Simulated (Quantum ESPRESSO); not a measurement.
# MgO (Periclase): what a setting does to the phonons, part 4 of 4

Aim: how the phonons of MgO (Periclase) move with one setting, and at what cost.

Quantum ESPRESSO 7.5; DFT LDA, scalar-relativistic, plane waves, PseudoDojo norm-conserving pseudopotentials.

So far. Step 16 (Linear response at Γ, k mesh 12×12×12): The highest optical mode without the LO-TO term lies at 409.1 cm⁻¹, +0.0 from the run before. Step 18 (Zone-centre response, k mesh 14×14×14): The highest optical mode without the LO-TO term lies at 409.1 cm⁻¹, +0.0 from the run before. The relaxed cell has a = 4.160 Å (conventional setting).

The database entry behind the starting cell differs from later determinations by our own check (about 0.1 % long), so it need not match the best structure at ambient conditions.

## Step 19: Ground state, k mesh 16×16×16

File scf.in:

```
&CONTROL
  calculation = 'scf'
  prefix      = 'x'
  outdir      = './tmp'
  pseudo_dir  = './pseudo'
  tprnfor     = .true.
  tstress     = .true.
/
&SYSTEM
  ibrav       = 2
  celldm(1)   = 7.86185396
  nat         = 2
  ntyp        = 2
  ecutwfc     = 92.0
  occupations = 'fixed'
  nbnd        = 10
/
&ELECTRONS
  conv_thr         = 1.0d-12
  mixing_beta      = 0.7
  electron_maxstep = 100
/
ATOMIC_SPECIES
 Mg     24.3050  Mg.upf
 O      15.9990  O.upf
ATOMIC_POSITIONS crystal
 Mg     0.000000000   0.000000000   0.000000000
 O      0.500000000   0.500000000   0.500000000
K_POINTS automatic
 16 16 16 0 0 0
```

On the command line:

```bash
$ OMP_NUM_THREADS=1 mpirun -n 4 pw.x -nk 4 -in scf.in > scf.out
```

Log:

```text
[banners, grids, parts of the stress and lines that vanish by symmetry left out]
[banner, memory and clock lines left out]
Program PWSCF v.7.5

[...]
kinetic-energy cutoff     =      92.0000  Ry
     charge density cutoff     =     368.0000  Ry
     scf convergence threshold =      1.0E-12
[...]
Exchange-correlation= SLA  PW   NOGX NOGC
                           (   1   4   0   0   0   0   0)
[...]
48 Sym. Ops., with inversion, found
[...]
number of k points=   145
[...]
End of self-consistent calculation
[...]
highest occupied, lowest unoccupied level (ev):     8.1559   13.2177
!    total energy              =    -151.83521977 Ry
[...]
convergence has been achieved in  12 iterations
[...]
atom    1 type  1   force =     0.00000000    0.00000000    0.00000000
     atom    2 type  2   force =    -0.00000000   -0.00000000    0.00000000
     Total force =     0.000000     Total SCF correction =     0.000000
[...]
total   stress  (Ry/bohr**3)                   (kbar)     P=       -0.08
[...]
XML data file, charge density, pseudopotentials, collected wavefunctions
```

The job ended after 11 s (4 MPI ranks of Arm Neoverse V2, shared host; 44 s of CPU time).

## Step 20: Linear response at Γ, k mesh 16×16×16

It starts from a fresh copy of the ground state of step 19.

File ph.in:

```
phonons
&INPUTPH
  prefix = 'x'
  outdir = './tmp'
  fildyn = 's.dyn'
  tr2_ph = 1.0d-18
  epsil  = .true.
/
0.000000000000 0.000000000000 0.000000000000
```

On the command line:

```bash
$ OMP_NUM_THREADS=1 mpirun -n 4 ph.x -nk 4 -in ph.in > ph.out
```

Log:

```text
[banners, grids, parts of the stress and lines that vanish by symmetry left out]
[banner, memory and clock lines left out]
Program PHONON v.7.5

[...]
Exchange-correlation= PW
                           (   1   4   0   0   0   0   0)
[...]
kinetic-energy cut-off    =      92.0000  Ry
     charge density cut-off    =     368.0000  Ry
     convergence threshold     =      1.0E-18
[...]
Exchange-correlation= PW
                           (   1   4   0   0   0   0   0)
[...]
q = (   0.0000000   0.0000000   0.0000000 )
     49 Sym.Ops. (with q -> -q+G )
     G cutoff =  576.1533  (  14361 G-vectors)     FFT grid: ( 36, 36, 36)
     number of k points=   145
[...]
Mode symmetry, O_h (m-3m)  point group:
[...]
Dielectric constant
[...]
End of electric fields calculation
          Dielectric constant in cartesian axis
          (       3.171853721      -0.000000000       0.000000000 )
[...]
Ey  (        0.00000        1.97175       -0.00000 )
      Ez  (        0.00000       -0.00000        1.97175 )
           atom    2  O     Mean Z*:       -1.97165
      Ex  (       -1.97165        0.00000        0.00000 )
      Ey  (        0.00000       -1.97165       -0.00000 )
      Ez  (        0.00000       -0.00000       -1.97165 )
          Effective charges Sum: Mean:        0.00010
[...]
Effective charges (d Force / dE) in cartesian axis with asr applied:
           atom    1  Mg    Mean Z*:        1.97170
[...]
atom    2  O     Mean Z*:       -1.97170
[...]
q = (    0.000000000   0.000000000   0.000000000 )
[...]
freq (    1) =       0.082350 [THz] =       2.746901 [cm-1]
     freq (    2) =       0.082350 [THz] =       2.746901 [cm-1]
     freq (    3) =       0.082350 [THz] =       2.746901 [cm-1]
     freq (    4) =      12.263916 [THz] =     409.080193 [cm-1]
     freq (    5) =      12.263916 [THz] =     409.080193 [cm-1]
     freq (    6) =      12.263916 [THz] =     409.080193 [cm-1]
[...]
Mode symmetry, O_h (m-3m)  point group:
     freq (   1-   3) =          2.7  [cm-1]   --> T_1u G_15  G_4- I
     freq (   4-   6) =        409.1  [cm-1]   --> T_1u G_15  G_4- I
```

Run time: 3.3 min. Hardware: 4 MPI ranks.

The highest optical mode without the LO-TO term lies at 409.1 cm⁻¹, +0.0 from the run before.

## Step 21: The series together: k divisions

No sum rule. Series, by row:

```tsv
k divisions (longest)	mode 1 (cm⁻¹)	mode 2 (cm⁻¹)	mode 3 (cm⁻¹)	mode 4 (cm⁻¹)	mode 5 (cm⁻¹)	mode 6 (cm⁻¹)	mean ε∞	pressure (GPa)	CPU time (s)
4	3	3	3	408.1	408.1	408.1	3.347	0.03	58.4
6	3.39	3.39	3.39	409	409	409	3.185	-0.01	103.6
8	3.13	3.13	3.13	409.1	409.1	409.1	3.171	-0.01	188.5
10	3.22	3.22	3.22	409.1	409.1	409.1	3.171	-0.01	280.2
12	2.65	2.65	2.65	409.1	409.1	409.1	3.171	-0.01	414.3
14	3.41	3.41	3.41	409.1	409.1	409.1	3.172	-0.01	594.6
16	2.75	2.75	2.75	409.1	409.1	409.1	3.172	-0.01	833.3
```

Shifts of the modes along the series. Table of frequency less that of the tightest run, optical mode 1 by k divisions:

```tsv
k divisions	frequency less that of the tightest run, optical mode 1 (cm⁻¹)
4.00	-0.94
6.00	-0.04
8.00	0
10.00	0
12.00	0
14.00	0
16.00	0
```

The optical modes lie up to 0.9 cm⁻¹ from the reference run of the series, and 0.00 cm⁻¹ in the run next to it. These are the frequencies of ph.x before the sum rule.

## Step 22: Results

```json
{
 "space group after relaxation": "Fm-3m",
 "volume per atom": "9.00 Å³",
 "gap on the k-mesh": "5.06 eV",
 "highest optical zone-centre mode (no LO-TO term)": "409.1 cm⁻¹",
 "highest mode moved by the LO-TO term": "717.4 cm⁻¹",
 "mean high-frequency dielectric constant": "3.17",
 "largest Born charge in size (third of the trace)": "1.97 e",
 "mean static dielectric constant": "9.75",
 "imaginary optical modes at the zone centre (no q mesh in this session)": "none",
 "shift between the two tightest values of k divisions": "0 cm⁻¹"
}
```

In words: The step to the tightest k divisions moves no mode (acoustic ones at Γ apart) by more than 0.05 cm⁻¹, and from k divisions 4 on these modes hold within 1 cm⁻¹ of the tightest run. Over the series in k divisions the highest listed mode runs from 408.1 to 409.1 cm⁻¹ and the CPU time spans a factor of 14. At the LDA level the optical modes of MgO (Periclase) at the zone centre (no LO-TO term) lie at 409 cm⁻¹. Along the directions run, the highest mode that the macroscopic field moves lies at 717 cm⁻¹. Lattice motion raises the mean dielectric constant from 3.171 to 9.753. The Born charge of O is -1.972 e against a formal charge of -2, close to the ionic value. The Lyddane-Sachs-Teller relation holds: (ωLO/ωTO)² is 3.08 and ε₀/ε∞ is 3.08. These are harmonic frequencies at zero temperature: anharmonic shifts and linewidths and thermal expansion are left out.

Comparison with the measured values:

```
                                      quantity  measured  LDA PseudoDojo norm-conserving, Quantum ESPRESSO
                        lattice constant a (Å)     4.212                                    4.160 (-1.2 %)
                       ε∞ (mean of the tensor)      2.95                                     3.17 (+7.5 %)
infrared mode, TO phonon at Gamma (T1u) (cm⁻¹)     396.5                                      409 (+3.2 %)
```

Measured values from arxiv:1901.10525 (2019) and arxiv:0704.2267 (2007).

**Verdict.** The lattice constant a is off by -1.2 %: fair agreement. The ε∞ is off by +7.5 %: fair agreement. The infrared mode is off by +3.2 %: fair agreement. The grades are ours: good and fair within 0.7 and 1.5 % for the lattice constant a, 7 and 18 % for the ε∞ and 3 and 7 % for the infrared mode. For lattice constants and infrared mode the calculation has a static lattice, without zero-point motion or thermal expansion (measured at up to 295 K).

[Host names and launcher messages were left out of these logs when they were recorded.]

[Logs are printed without paths, hosts, clocks, repeated set-up lines and the standing remarks that a program may print on its own settings, such as how far it seeks lower states.]

[Hosts, paths, dates, database ids (printed as entryN), source tags and the programs' standing remarks are cut or masked in the printed files.]
